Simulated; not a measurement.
# H_i (antibonding, by C) in C (Fd-3m), charge +1, part 2 of 2

Wanted: the geometry of H_i (antibonding, by C) at charge +1 in C (Fd-3m), and the states that it brings. We take a cell of 128 host atoms with 1 H put in.

Plane-wave PAW DFT, PBEsol; relaxation and single points of a defect supercell at fixed charge in a uniform background.

So far: Starting point; Relaxing the atoms, PBEsol.

## Step 3: Single point

Level of this step: plane-wave PAW DFT, PBEsol; single point of a charged defect supercell on the structure relaxed with PBEsol; PAW set soft_1.

Defect states can disperse in a cell of this size, so the energy is taken again at a 2×2×2 shifted mesh, on the relaxed structure. This run also reports how far each state near the gap is spread.

The sampling is now a 2×2×2 shifted mesh.

The input, qp1.point/input.yaml:

```yaml
crystal:
  checkpoint: "../qp1.relax.run"
  host: checkpoint
total_charge: 1
basis:
  ecutwfc: 420
  xc_grid: 2
hamiltonian:
  xc: pbesol
  pseudopotentials: { kind: paw, paw: { folder: soft_1 }, xc_functional: pbe }
kpoints:
  mp_grid: { grid: [2, 2, 2], shift: [0.5, 0.5, 0.5] }
scf:
  occupations: { method: fermi_dirac, width: 0.01 }
  max_iter: 80
output:
  forces: true
  eigenvalues: true
  charged_corrections:
    epsilon: 5.87
    static_epsilon: 5.87
    defect_position: [0.633796, 0.455401, 0.455401]
  eigenstates: { localisation: true }
  populations: true
  band_densities: [{ bands: [v1, v1] }, { bands: [c1, c1] }]
  write_density: true
  write_potential: true
  volumetric_format: npy
  elf: true
checkpoint:
  read: "../qp1.relax.run"
  write: "../qp1.point.run"
  compress: false
  write_wavefunctions: false
  write_every: 100000
```

Started as:

```sh
$ dft run input.yaml --threads 4 --pin off --max-ram 7536MiB --backend cpu --events-out ev --progress --plain --runs-dir out
```

Numbers of over 12 decimals in the logs are rounded to 6 here.

Output:

```text
[...]
crystal.checkpoint: the structure is that of <dir>, a `relax` run, at its step 9: its result, under pbesol at a charge of 1 e; 129 atoms read, 0 with a starting moment; crystal.structure_sha256 for this input is
[...]
Crystal: 129 atoms, lattice volume = 655.391 Å³
Basis set: ecut = 420 eV, 12675 PW (Γ), exchange–correlation on 144×144×144 points (8 copies of the dense FFT grid, shifted against one another)
Bands: 385, of which v1, the nominal top of the filled ones, is band 256 counted from 1 (255 counted from 0)
Symmetry: 1 space group operations
[...]
k-points: 4 of 8 (time reversal used)
[...]
iter 1 solved again at ethr=4.43e-6 eV; its pass at ethr=3.10e-3 eV (dr2=2.27e-2 eV) is discarded
[...]
SCF iter   5: F=-31591.443475 eV  HF=-31591.443475 eV  |F-HF|=4.24e-8  |Δ(HF+E_count)|=   1.01e-6  Δρ=4.89e-6  dr2=9.30e-8  ethr=1.95e-11  ⟨swp⟩=15.5  Hψ=11939  notcnv=0
SCF 1 converged in 5 iterations: F = -31591.443475 eV  dr2 = 9.30e-8
[...]
SCF converged after 5 iterations
Free energy (F): -31591.443475 eV
[...]
Internal energy: -31591.443475 eV  (E = F + TS)
E sigma→0 (E₀):  -31591.443475 eV
Fermi energy:    16.955420 eV
[...]
--- Forces (eV/Å), atoms counted from 1 ---
  atom   1  C      0.04345616     0.04345305     0.04623684
  atom   2  C     -0.04313811    -0.04532479    -0.04265297
  [... 75 atoms left out ...]
  atom  78  C     -0.04553919    -0.02586695    -0.04569027
  [... 5 atoms left out ...]
  atom  84  C     -0.01088281    -0.04556520    -0.01731467
  atom  85  C      0.06824841     0.04050301     0.00990943
  atom  86  C     -0.01188490    -0.03527998    -0.05383054
  [... 21 atoms left out ...]
  atom 108  C     -0.04854561    -0.03495574    -0.04191652
  atom 109  C      0.04066810     0.05167006     0.04624234
  atom 110  C     -0.05163263    -0.03907451    -0.04841924
  [... 4 atoms left out ...]
  atom 115  C      0.03340536     0.06357579     0.05644712
  [... 1 atom left out ...]
  atom 117  C      0.02883964     0.04212178     0.00994209
  [... 11 atoms left out ...]
  atom 129  H     -0.04894821    -0.00318860     0.04366940
  max |Σ_I F_I| component: 1.22e-5 eV/Å
--- Charged-cell corrections in eV (Makov–Payne, q = +1.000 e, ε = 5.870) ---
[...]
E_corr1          = +0.407840  (monopole, q²α_M/2εL)
[...]
--- Band table (eV) ---
[...]
[... further k-points left out ...]
--- Löwdin populations: 129 sites ---
  site symbol       q [e]
     0      C      3.9822
     1      C      3.9822
  [... 75 atoms left out ...]
    77      C      3.9882
  [... 5 atoms left out ...]
    83      C      3.9864
    84      C      3.9797
    85      C      3.9796
  [... 21 atoms left out ...]
   107      C      3.9862
   108      C      3.9931
   109      C      3.9886
  [... 4 atoms left out ...]
   114      C      4.0007
  [... 1 atom left out ...]
   116      C      3.9861
  [... 11 atoms left out ...]
   128      H      0.5842
  spilling = 0.003256 (of n_electrons = 512.000000)
--- Band densities, each state counted as filled ---
  window                                       electrons  max residual (eV)  cut levels
  bands: [v1, v1]                               2.000000             3.1e-9           0
  bands: [c1, c1]                               2.000000             1.8e-4           0
```

Run time: 2 min. Hardware: 4 threads of Arm Neoverse V1, shared host; peak memory 4.6 GiB; 7.1 min of CPU time.

The column dr2 measures how far the density is from self-consistency, as an energy; F and HF (Harris–Foulkes) agree once it is small.

Under PBEsol at a 2×2×2 shifted mesh the largest force component on this structure is 0.07 eV/Å.

States next to the filling edge at the first k-point, on the run's own zero (eigenstates.tsv). The participation number counts the atoms that a state is spread over, of 129; bands count from 0.

```csv
spin,band,energy (eV),occupation,participation,largest share on,share
both,250,13.677,2.00,99.4,C17,0.02
both,251,13.910,2.00,125.2,C7,0.01
both,252,13.917,2.00,125.2,C7,0.01
both,253,14.508,2.00,124.6,C1,0.01
both,254,15.038,2.00,125.2,C9,0.01
both,255,15.050,2.00,125.5,C8,0.01
both,256,18.858,0.00,14.8,H129,0.21
both,257,19.703,0.00,29.8,C85,0.11
both,258,19.903,0.00,90.0,C86,0.03
both,259,19.945,0.00,98.4,H129,0.03
both,260,20.029,0.00,114.9,C117,0.02
```

Under PBEsol at the first k-point of a 2×2×2 shifted mesh, the highest filled state is spread over 125 of 129 atoms, and the lowest empty one, 3.81 eV above it, is spread over 15 of 129 atoms.

Valence electrons by atom (Löwdin), nearest atoms first, with the excess over far atoms of the same element, which can also hold differences between inequivalent host sites (the log counts sites from 0):

```csv
atom,distance from the centre (Å),electrons,excess
H129,0.63,0.584,-
C85,1.11,3.980,-0.002
C78,1.54,3.988,0.006
C84,1.56,3.986,0.005
C86,1.59,3.980,-0.002
C109,1.68,3.993,0.011
C115,1.70,4.001,0.019
C117,1.73,3.986,0.004
```

Smooth density of the highest filled band in the ab plane at fractional z = 0.455, through the centre, with atoms of C and H within 0.45 Å of it.

Ten steps, logarithmic in the rise over the least value, from '0' (0.00 × 1e-2 Å⁻³) to '9' (1.11 × 1e-2 Å⁻³), each cell a mean:
```
886313798621479852158974126
465300256420035541014553101
333331233332123333213333312
665444466444346544445654544
887446787645678754568875467
997536998643699853479975358
886313788520478741157874126
565300255420035531013553101
333331133332012233212333311
665444455433334544444544444
886446787644567664567764467
997436898633688765378875358
886312688520367643147863126
455300245420024431003543101
333431233342123333113333312
665454466544445544445654444
886556787645678754567865467
997436998643699852479974258
886313788621478741157863126
465300255420035541003553101
333431233342123333213333312
665454466555456645545654444
887557788645778754678875467
997536999644799863489985358
```
Columns run along a (9.8 Å), rows up along b (9.8 Å). Atoms in or near the plane, at fractional coordinates: C at (0.00, 0.00), C at (0.00, 0.25), C at (0.00, 0.50), C at (0.00, 0.75), C at (0.25, 0.00), C at (0.25, 0.25), C at (0.25, 0.50), C at (0.25, 0.75), C at (0.50, 0.00), C at (0.50, 0.25), C at (0.49, 0.50), C at (0.50, 0.75), C at (0.75, 0.00), C at (0.75, 0.25) and more.

Smooth density of the lowest empty band in the ab plane at fractional z = 0.455, through the centre, with atoms of C and H within 0.45 Å of it.

Values in Å⁻³, 13 rows by 16 columns, each cell a mean:
```
0.00 0.00 0.00 0.00 0.00 0.00 0.00 0.00 0.00 0.00 0.00 0.00 0.00 0.00 0.00 0.00
0.00 0.00 0.00 0.00 0.00 0.00 0.00 0.00 0.00 0.00 0.00 0.00 0.00 0.00 0.00 0.00
0.00 0.00 0.00 0.00 0.00 0.00 0.00 0.00 0.00 0.01 0.00 0.00 0.00 0.00 0.00 0.00
0.00 0.00 0.00 0.00 0.01 0.01 0.00 0.01 0.00 0.00 0.00 0.00 0.00 0.00 0.00 0.00
0.00 0.00 0.00 0.00 0.00 0.01 0.00 0.02 0.00 0.02 0.01 0.01 0.00 0.00 0.00 0.00
0.00 0.00 0.01 0.00 0.01 0.00 0.01 0.04 0.03 0.24 0.20 0.04 0.03 0.00 0.00 0.00
0.00 0.00 0.01 0.01 0.00 0.00 0.00 0.01 0.02 0.16 0.39 0.07 0.01 0.00 0.00 0.00
0.00 0.00 0.00 0.00 0.00 0.00 0.00 0.00 0.00 0.01 0.05 0.05 0.01 0.00 0.00 0.00
0.00 0.00 0.00 0.00 0.00 0.00 0.00 0.00 0.00 0.00 0.00 0.02 0.01 0.00 0.00 0.00
0.00 0.00 0.00 0.00 0.00 0.00 0.00 0.00 0.00 0.01 0.00 0.00 0.00 0.00 0.00 0.00
0.00 0.00 0.00 0.00 0.00 0.00 0.00 0.00 0.00 0.00 0.00 0.00 0.00 0.00 0.00 0.00
0.00 0.00 0.00 0.00 0.00 0.00 0.00 0.00 0.00 0.00 0.00 0.00 0.00 0.00 0.00 0.00
0.00 0.00 0.00 0.00 0.00 0.00 0.00 0.00 0.00 0.00 0.00 0.00 0.00 0.00 0.00 0.00
```
Columns run along a (9.8 Å), rows up along b (9.8 Å). Atoms in or near the plane, at fractional coordinates: C at (0.00, 0.00), C at (0.00, 0.25), C at (0.00, 0.50), C at (0.00, 0.75), C at (0.25, 0.00), C at (0.25, 0.25), C at (0.25, 0.50), C at (0.25, 0.75), C at (0.50, 0.00), C at (0.50, 0.25), C at (0.49, 0.50), C at (0.50, 0.75), C at (0.75, 0.00), C at (0.75, 0.25) and more.

ELF in the ab plane at fractional z = 0.455, through the centre, with atoms of C and H within 0.45 Å of it. It is the smooth field of the valence electrons, not physical close to the nuclei.

Ten even steps from '_' (0.04) to '@' (0.79), each cell a mean:
```
**##**::__..++####++..__::++####==..__--**##**--__..==
==****::____..==**++..____::++##==..____--****--______
::====--......::====::......--====::......--==--::....
++++====++++++++++====++++++++======++++++++======++++
####**==++########++==**########====**####%%**==++####
**##**--::++****##**::--******##==::==****####==::==**
**##**::__..++**##++..__::++####==..__--**##**--__..==
==****::____..==**++..____::++**==..____--****--______
::====--......::====::......::==--::....::--==--::....
++++====++++++++++====++++====++++====++++++======++++
####**==++########++==**######%%@@##**####%%##====####
**##**--::++****##++::--******%%@@@@++****####==::==**
**##**::__..++**##++..__--**####++==::--**####==__..==
==****::____..++**++..____--**##==..____::****--____..
::====--......::====::......--====::....::--==--::....
++++====++++++++++====++++++++======++++++++======++++
####**==++########++==**########====**######**==++####
**##**--::++****##++::--******##==::==****####--::==**
**##**::__..++**##++..__::++####==..__--**##**--__..==
==****::____..++**++..____::++##==..____--****--______
::====--......::====::......--====::....::--==--::....
++++====++++++++++====++++++++======++++++++======++++
####**==++########++==**########====**####%%**==++####
**##**--::++****##**::--******##==::==****####==::==**
```
Columns run along a (9.8 Å), rows up along b (9.8 Å). Atoms in or near the plane, at fractional coordinates: C at (0.00, 0.00), C at (0.00, 0.25), C at (0.00, 0.50), C at (0.00, 0.75), C at (0.25, 0.00), C at (0.25, 0.25), C at (0.25, 0.50), C at (0.25, 0.75), C at (0.50, 0.00), C at (0.50, 0.25), C at (0.49, 0.50), C at (0.50, 0.75), C at (0.75, 0.00), C at (0.75, 0.25) and more.

From the caveats of place-levels on the PBEsol run of this state at a 2×2×2 shifted mesh, each cut to its opening words:

- charge +1: it parts from the run at its places by a charge that spreads by about 1.5 Å along one vector (1.4 Å or more is wide), by its potential at epsilon 5.87, taken [...]

## Step 4: Summary of results

| Quantity | Value |
| --- | --- |
| charge | +1 |
| total moment | none, the run has no spin polarisation |
| energy gained in the first finished relaxation of this state as set up | 9.60 eV, from the start as set up |
| largest displacement from the places given at the start | 0.63 Å |
| neighbours of H129 | C 1.22, C 1.22, C 1.51, C 1.52, C 1.75, C 1.75 Å |
| highest filled state at the first k-point | spread over 125 of 129 atoms |
| lowest empty state at the first k-point | 3.81 eV above it, spread over 15 of 129 atoms |

At charge +1 the cell relaxes by 9.60 eV from its start (a figure that depends in part on that start) in its first finished relaxation; after the last one (PBEsol) atoms stand up to 0.63 Å from the places given at the start; at the first k-point the highest filled state is spread over 125 of 129 atoms and the lowest empty one lies 3.81 eV above it. place-levels (PBEsol) holds charge +1 at 0 μB, and puts (+1/0) at 2.05 eV above the valence top, with a gap of 4.21 eV. The energy fell by 9.596 eV from the randomly displaced start; against the sites as typed, H129 ends farthest off, by 0.63 Å, once the mean shift is taken out. H129 ends 0.63 Å from where it was put, so the defect's name tells the start alone. Against a neutral run at the same places, place-levels reads the difference in charge as wide (1.50 Å where it is widest against the cell, wide from 1.38 Å); the carrier so read can be that of either run. Keep in mind: PBEsol makes the gap too small and tends to spread out bound carriers.

[Logs are printed without paths, hosts, clocks, repeated set-up lines and the standing remarks that a program may print on its own settings, such as how far it seeks lower states.]

[Hosts, paths, dates, database ids (printed as entryN), source tags and the programs' standing remarks are cut or masked in the printed files.]

[A defect's name tells the site on which it was built; relaxed atoms can leave that site.]

[For some hosts the program warned that the k-mesh of the response run may be too coarse for force constants and the static dielectric constant; such warnings are not shown here.]
